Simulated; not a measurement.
# SrO (Fm-3m): La_Sr, q = 0, part 2 of 2

Wanted: the geometry of La_Sr at charge 0 in SrO (Fm-3m), and the states that it brings. We take a cell of 54 host atoms with 1 Sr taken out and 1 La put in.

Plane-wave PAW DFT, r2SCAN; relaxation and single points of a defect supercell.

So far: Starting point; Geometry, r2SCAN.

**3. Single point on the relaxed structure**

Level of this step: plane-wave PAW DFT, r2SCAN; single point of a neutral defect supercell on the structure relaxed with r2SCAN; PAW set soft_1.

The relaxed structure is kept and the sampling changed to a 2×2×2 shifted mesh. This run also reports how far each state near the gap is spread, and the spin density at the nuclei.

The sampling is now a 2×2×2 shifted mesh.

File q0_M1.point/input.yaml:

```yaml
crystal:
  checkpoint: "../q0_M1.relax.run"
  host: checkpoint
basis:
  ecutwfc: 500
  xc_grid: 2
hamiltonian:
  xc: r2scan
  pseudopotentials: { kind: paw, paw: { folder: soft_1 } }
kpoints:
  mp_grid: { grid: [2, 2, 2], shift: [0.5, 0.5, 0.5] }
magnetization:
  spin_polarized: true
  initial_magnetization: 1
  spin_locking: { lock_magnetization: hard }
scf:
  occupations: { method: fermi_dirac, width: 0.01 }
  max_iter: 80
output:
  forces: true
  eigenvalues: true
  charged_corrections:
    epsilon: 3.86
    static_epsilon: 21.43
    defect_position: [0.5, 0.5, 0.5]
  eigenstates: { localisation: true }
  populations: true
  efg: {}
  band_densities: [{ bands: [v1, v1] }, { bands: [c1, c1] }]
  write_density: true
  write_potential: true
  volumetric_format: npy
checkpoint:
  read: "../q0_M1.relax.run"
  write: "../q0_M1.point.run"
  compress: false
  write_wavefunctions: false
  write_every: 100000
```

Started as:

```
$ dft run input.yaml --threads 8 --pin off --max-ram 15073MiB --backend cpu --events-out ev --progress --plain --runs-dir out
```

Numbers of over 12 decimals in the logs are rounded to 6 here.

Output:

```text
[...]
crystal.checkpoint: the structure is that of <dir>, a `relax` run, at its step 8: its result, under r2scan at a charge of 0 e; 54 atoms read, 0 with a starting moment; crystal.structure_sha256 for this input is
La: projections on atomic orbitals take those of the free atom [Kr 4d10] 4f0 5s2 5p6 5d1 6s2, of charge +0.00 (hamiltonian.pseudopotentials.projection_atoms); the dataset's partial waves leave at most 1.9e-5 of an orbital's norm unspanned inside its sphere
Sr, La: output.efg is read without spin–orbit coupling, which moves field gradients at and beside such atoms by some per cent and up to a factor of two; PAW files take it under magnetization.noncollinear and magnetization.spin_orbit
[...]
Crystal: 54 atoms, lattice volume = 927.516 Å³
Basis set: ecut = 500 eV, 23505 PW (Γ), exchange–correlation on 160×160×160 points (8 copies of the dense FFT grid, shifted against one another)
Bands: 271, of which v1, the nominal top of the filled ones, is band 217 counted from 1 (216 counted from 0)
Symmetry: 1 space group operations
[...]
k-points: 4 of 8 (time reversal used)
[...]
Stability of the state it starts from, as read at its close in the collinear treatment: not read, because the mixer in use, unlike msr1, does not test its closes by its own steps (another_mixer); its run was given moments
Starting moments: Σ|m| = 1 μB on 54 of 54 sites; this step starts from the density that it was given
[...]
SCF iter  10: F=-114140.343097 eV  HF=-114140.343097 eV  |F-HF|=3.96e-9  |Δ(HF+E_count)|=   7.63e-9  Δρ=1.40e-6 (↑1.39e-6 ↓1.40e-6)  dr2=3.61e-8  dr2_τ=6.31e-10  dr2_m=2.51e-10  M=1.000 μB ∫|m|=1.134 μB  ethr=2.14e-11  ⟨swp⟩=9.2  Hψ=13760  notcnv=0
SCF 1 converged in 10 iterations: F = -114140.343097 eV  dr2 = 3.61e-8
[...]
this state was not tested for a lower state beside it, because the mixer in use, unlike msr1, does not test its closes by its own steps (another_mixer; see scf.mixing.algorithm and scf.lower_state_search)
SCF converged after 10 iterations
Magnetization: 1.0000 μB (217.0000 up, 216.0000 down)
Absolute magnetization: 1.1293 μB (∫|ρ↑−ρ↓|, with the PAW one-centre terms)
[...]
Per-site moments (μB) at R_I (Å): [(0.00746381, 1.062439), (-0.000860807, 1.061480), (0.00736649, 1.063178), [... 51 left out ...]
Free energy (F): -114140.343097 eV
[...]
Internal energy: -114140.340694 eV  (E = F + TS)
E sigma→0 (E₀):  -114140.341895 eV
Entropy (-TS):   -0.002403 eV (-0.044 meV/atom)
Fermi energy:    11.664183 (↑ 11.759733, ↓ 9.569057) eV
[...]
--- Forces (eV/Å), atoms counted from 1 ---
  atom   1  Sr    -0.01506847     0.01004021     0.01065948
  atom   2  O     -0.00093893     0.00136986    -0.00161480
  [... 8 atoms left out ...]
  atom  11  Sr     0.04193971     0.08990366    -0.06633372
  [... 3 atoms left out ...]
  atom  15  Sr     0.04251240    -0.06629985     0.09468589
  [... 11 atoms left out ...]
  atom  27  La    -0.00224206    -0.00227971    -0.00149438
  [... 2 atoms left out ...]
  atom  30  O      0.04341134    -0.05363395     0.04935189
  [... 3 atoms left out ...]
  atom  34  O      0.04256515     0.05589272    -0.05263266
  [... 1 atom left out ...]
  atom  36  O     -0.02988494    -0.04604159    -0.04727342
  [... 6 atoms left out ...]
  atom  43  Sr    -0.04007879    -0.09045021     0.06388148
  [... 2 atoms left out ...]
  atom  46  O      0.03133325     0.04836250     0.04845479
  [... 1 atom left out ...]
  atom  48  O     -0.04351550    -0.05542129     0.05454268
  [... 3 atoms left out ...]
  atom  52  O     -0.04467705     0.05379774    -0.05154722
  [... 2 atoms left out ...]
  max |Σ_I F_I| component: 8.18e-4 eV/Å
--- PAW observables at the nuclei: V_zz in 10²¹ V/m², potentials from the cell's mean, atoms counted from 1 ---
  [... 20 lines on atoms farther from the defect left out ...]
  atom  11  Sr V_zz =    +1.180283   η = 0.6295   by run symmetry: allowed
            electrostatic potential = -5511.445074 V   contact ρ = 414135.525441 e/Å³   contact ρ_s (e/Å³): all electrons -0.072154, valence -0.080105
  [... 6 lines on atoms farther from the defect left out ...]
  atom  15  Sr V_zz =    +1.163791   η = 0.6386   by run symmetry: allowed
[...]
atom  27  La V_zz =    +0.934676   η = 0.1543   by run symmetry: allowed
[...]
atom  30  O  V_zz =    -0.336557   η = 0.1642   by run symmetry: allowed
[...]
atom  34  O  V_zz =    -0.334367   η = 0.1726   by run symmetry: allowed
[...]
atom  36  O  V_zz =    -0.302902   η = 0.1093   by run symmetry: allowed
[...]
atom  43  Sr V_zz =    +1.167591   η = 0.6390   by run symmetry: allowed
[...]
atom  46  O  V_zz =    -0.307531   η = 0.1074   by run symmetry: allowed
[...]
atom  48  O  V_zz =    -0.334367   η = 0.1774   by run symmetry: allowed
[...]
atom  52  O  V_zz =    -0.343676   η = 0.1650   by run symmetry: allowed
[...]
--- Band table (eV; the first three rows and the last of 8) ---
[...]
[... further k-points left out ...]
--- Löwdin populations: 54 sites ---
  site symbol       q [e]    m [muB]
     0     Sr      8.3315     0.0008
     1      O      7.3711    -0.0022
  [... 8 atoms left out ...]
    10     Sr      8.3160     0.0016
  [... 3 atoms left out ...]
    14     Sr      8.3160     0.0016
  [... 11 atoms left out ...]
    26     La     10.4605     0.1483
  [... 2 atoms left out ...]
    29      O      7.1776    -0.0017
  [... 3 atoms left out ...]
    33      O      7.1783    -0.0017
  [... 1 atom left out ...]
    35      O      7.1781    -0.0017
  [... 6 atoms left out ...]
    42     Sr      8.3159     0.0016
  [... 2 atoms left out ...]
    45      O      7.1781    -0.0017
  [... 1 atom left out ...]
    47      O      7.1782    -0.0017
  [... 3 atoms left out ...]
    51      O      7.1776    -0.0017
  [... 2 atoms left out ...]
  spilling = 0.018960 (of n_electrons = 433.000000)
--- Band densities, each state counted as filled ---
  window                                       electrons  max residual (eV)  cut levels
  bands: [v1, v1]                    1.000000 + 1.000000             3.3e-4           0
  bands: [c1, c1]                    1.000000 + 1.000000             4.1e-4           0
```

The job ended after 3.3 min (8 threads of Arm Neoverse V1, shared host; peak memory 11 GiB).

Reading the cycles: dr2 is the Hartree energy of the density residual (eV), the measure of convergence; HF is the Harris–Foulkes estimate of the energy, which meets the free energy F at convergence.

Under r2SCAN at a 2×2×2 shifted mesh the largest force component on this structure is 0.09 eV/Å.

States next to the filling edge at the first k-point, on the run's own zero (eigenstates.tsv). The participation number counts the atoms that a state is spread over, of 54; bands count from 0.

```csv
spin,band,energy (eV),occupation,participation,largest share on,share
down,210,7.462,1.00,20.1,O28,0.09
down,211,7.467,1.00,19.9,O28,0.10
down,212,7.470,1.00,20.1,O22,0.09
down,213,7.484,1.00,17.0,O22,0.09
down,214,7.555,1.00,20.1,O42,0.07
down,215,7.556,1.00,19.7,O28,0.08
down,216,11.805,0.00,43.5,La27,0.07
down,217,11.829,0.00,43.8,La27,0.07
down,218,11.830,0.00,42.7,La27,0.07
down,219,12.275,0.00,34.9,La27,0.11
down,220,12.348,0.00,46.8,La27,0.04
up,211,7.467,1.00,19.8,O28,0.10
up,212,7.471,1.00,20.1,O22,0.09
up,213,7.485,1.00,17.0,O22,0.09
up,214,7.556,1.00,20.1,O42,0.07
up,215,7.557,1.00,19.7,O28,0.08
up,216,11.742,0.85,41.7,La27,0.08
up,217,11.784,0.08,43.0,La27,0.07
up,218,11.786,0.07,41.9,La27,0.08
up,219,12.231,0.00,34.3,La27,0.11
up,220,12.300,0.00,46.2,La27,0.04
up,221,12.318,0.00,46.9,La27,0.04
```

Valence electrons by atom (Löwdin), nearest atoms first, with the excess over far atoms of the same element, which can also hold differences between inequivalent host sites (the log counts sites from 0):

```csv
atom,distance from the centre (Å),electrons,excess
La27,0.00,10.461,-
O36,2.49,7.178,-0.195
O52,2.49,7.178,-0.196
O48,2.50,7.178,-0.195
O46,2.50,7.178,-0.195
O34,2.50,7.178,-0.195
O30,2.50,7.178,-0.196
Sr15,3.66,8.316,-0.015
```

The atoms' spheres hold 0.24 of the 1 μB, none over 0.03 μB.

Isotropic hyperfine couplings from the contact spin densities (Fermi contact term with core polarisation, no dipolar part), the largest:

```csv
atom,isotope,distance from the centre (Å),contact spin density (e/Å³),A (MHz)
La27,139La,0.00,-0.487,-45.9
Sr45,87Sr,3.67,-0.0750,2.2
Sr17,87Sr,5.16,-0.0749,2.2
Sr37,87Sr,5.17,-0.0748,2.2
Sr9,87Sr,3.67,-0.0748,2.2
Sr13,87Sr,5.17,-0.0732,2.1
Sr41,87Sr,5.17,-0.0731,2.1
Sr5,87Sr,5.17,-0.0730,2.1
Sr49,87Sr,5.16,-0.0729,2.1
Sr39,87Sr,3.67,-0.0726,2.1
```

Spin density in the ac plane at fractional y = 0.500, through the centre, with atoms of Sr and La within 0.45 Å of it.

Ten even steps from '0' (-0.05 × 1e-2 e/Å³) to '9' (1.04 × 1e-2 e/Å³), each cell a mean:
```
1122111111111111111111111111111
1122221111111122211111112211111
1122112211112211221111111111111
1111001211111200011111121001111
1112100121111221012111111000111
1111222321111122222111111111111
1111112322111222221111111112111
1111111222222222221111111111111
1111111223333344321111111111111
1112122223566456532111111121111
1121012323479613443211221112211
1121001322347611135422222001221
1122100222223421128743233100221
1112211221112355437864322211111
1111111111111235544554322111111
1111111111111122333333322111111
1111111111111122222222222111111
1112211111111222221111233211111
1121111111112212221111122112211
1111000111111200011111121001211
1111100111111110012111112100111
1111111111111122212111111222221
1111111111111112221111111112221
1111111111111111111111111111111
```
Columns run along a (10.9 Å), rows up along c (10.9 Å). Atoms in or near the plane, at fractional coordinates: Sr at (0.17, 0.17), Sr at (0.16, 0.50), Sr at (0.16, 0.83), Sr at (0.50, 0.16), La at (0.50, 0.50), Sr at (0.50, 0.84), Sr at (0.84, 0.17), Sr at (0.84, 0.50), Sr at (0.83, 0.83).

Valence density in the ac plane at fractional y = 0.500, through the centre, with atoms of Sr and La within 0.45 Å of it. It is the smooth field of the valence electrons, not physical close to the nuclei.

Ten even steps from '0' (0.1 e/Å³) to '9' (2.6 e/Å³), each cell a mean:
```
0000000000000000000000000000000
0013320000001332100000023310000
0037984100002698620000148973000
0027979510001597872000049888300
0003889720000269994000015889610
0000256520000014663000001367410
0000001100000000111000000011100
0000000000000000000000000000000
0000000000000000000000000000000
0013310000001332100000023210000
0037984100002566520000148973000
0028979510001566652000038888300
0003889720000256664100015889610
0000256520000024553100001367410
0000001100000000121000000001100
0000000000000000000000000000000
0000000000000000000000000000000
0013310000001232000000023210000
0037984100002688520000148973000
0027979510001697861000039888300
0003889720000279994000015989610
0000257520000015763100001367410
0000001100000000111000000011100
0000000000000000000000000000000
```
Columns run along a (10.9 Å), rows up along c (10.9 Å). Atoms in or near the plane, at fractional coordinates: Sr at (0.17, 0.17), Sr at (0.16, 0.50), Sr at (0.16, 0.83), Sr at (0.50, 0.16), La at (0.50, 0.50), Sr at (0.50, 0.84), Sr at (0.84, 0.17), Sr at (0.84, 0.50), Sr at (0.83, 0.83).

Electrostatic potential energy in the ac plane at fractional y = 0.500, through the centre, with atoms of Sr and La within 0.45 Å of it. With pseudopotentials it is smooth inside the atoms' cores, unlike the true potential.

Ten even steps from '0' (-142 eV) to '9' (12 eV), each cell a mean:
```
9999999999999999999999999999999
9998899999999888999999998899999
9985347999999733699999984358999
9985002799999710059999983004899
9998411589999962038999997302799
9999876799999997678999999866899
9999999999999999999999999999999
9999999999999999999999999999999
9999999999999999999999999999999
9998899999999888999999998899999
9985347999998777789999985358999
9985002799998778878999983004899
9998401599999878877999997301699
9999876799999987778999999866799
9999999999999999989999999999999
9999999999999999999999999999999
9999999999999999999999999999999
9998899999999889999999998899999
9986347999999744799999985358999
9985002799999710169999983004899
9998401589999851038999997201699
9999876799999997668999999866799
9999999999999999999999999999999
9999999999999999999999999999999
```
Columns run along a (10.9 Å; values clipped at the 3rd and 97th percentile), rows up along c (10.9 Å). Atoms in or near the plane, at fractional coordinates: Sr at (0.17, 0.17), Sr at (0.16, 0.50), Sr at (0.16, 0.83), Sr at (0.50, 0.16), La at (0.50, 0.50), Sr at (0.50, 0.84), Sr at (0.84, 0.17), Sr at (0.84, 0.50), Sr at (0.83, 0.83).

From the caveats of place-levels on the r2SCAN run of this state at a 2×2×2 shifted mesh, each cut to its opening words:

- charge 0 (1 μB): a band-filling correction moves a carrier to the host's band edge, which changes its energy by -0.031 eV
- charge 0 (1 μB): its alignment with the host at atomic sites is doubtful: the cell is too small to show whether the defect's potential has decayed: take a larger one
- charge 0 (1 μB): its moments are held at its close (magnetization.spin_locking), by a field of 0.087 eV a Bohr magneton, and its energy and levels are of the state that this [...]
- charge 0 (1 μB): flagged: stability check not made

**4. Outcome**

| Item | Value |
| --- | --- |
| charge | 0 |
| total moment | 1.00 μB, locked in the input |
| energy gained in the first finished relaxation of this state as set up | 0.64 eV, from the randomly displaced start |
| largest displacement from the ideal sites | 0.09 Å |
| neighbours of La27 | O 2.49, O 2.49, O 2.50, O 2.50, O 2.50, O 2.50 Å |
| move of La27 off its site | 0.00 Å |
| states at the filling edge | filled in part |

At charge 0 the cell relaxes by 0.64 eV from its start (a figure that depends in part on that start) in its first finished relaxation; after the last one (r2SCAN) atoms stand up to 0.09 Å from the ideal sites. place-levels (r2SCAN) holds charge 0 at 1 μB, and puts (+1/0) at 3.85 eV (with band filling) and (0/−1) at 3.89 eV (with band filling) above the valence top, with a gap of 3.80 eV. The energy fell by 0.641 eV from the randomly displaced start; against the sites as typed, O36 ends farthest off, by 0.09 Å, once the mean shift is taken out. Under r2SCAN at a 2×2×2 shifted mesh, some levels at the filling edge are filled in part, under a smearing of 0.01 eV. Under r2SCAN at a 2×2×2 shifted mesh, the place-levels run that reads this state adds a band-filling term of -0.03 eV, which it does where it finds carriers beyond a band edge of the host. Under r2SCAN the spin or a carrier reads as spread out; as far as it is, those hyperfine couplings shrink as the cell grows and aren't those of a centre alone. Keep in mind: r2SCAN makes the gap too small and tends to spread out bound carriers; spin–orbit coupling, which can matter with heavy atoms, is left out.

[Logs are printed without paths, hosts, clocks, repeated set-up lines and the standing remarks that a program may print on its own settings, such as how far it seeks lower states.]

[Hosts, paths, dates, database ids (printed as entryN), source tags and the programs' standing remarks are cut or masked in the printed files.]

[A defect's name tells the site on which it was built; relaxed atoms can leave that site.]

[For some hosts the program warned that the k-mesh of the response run may be too coarse for force constants and the static dielectric constant; such warnings are not shown here.]
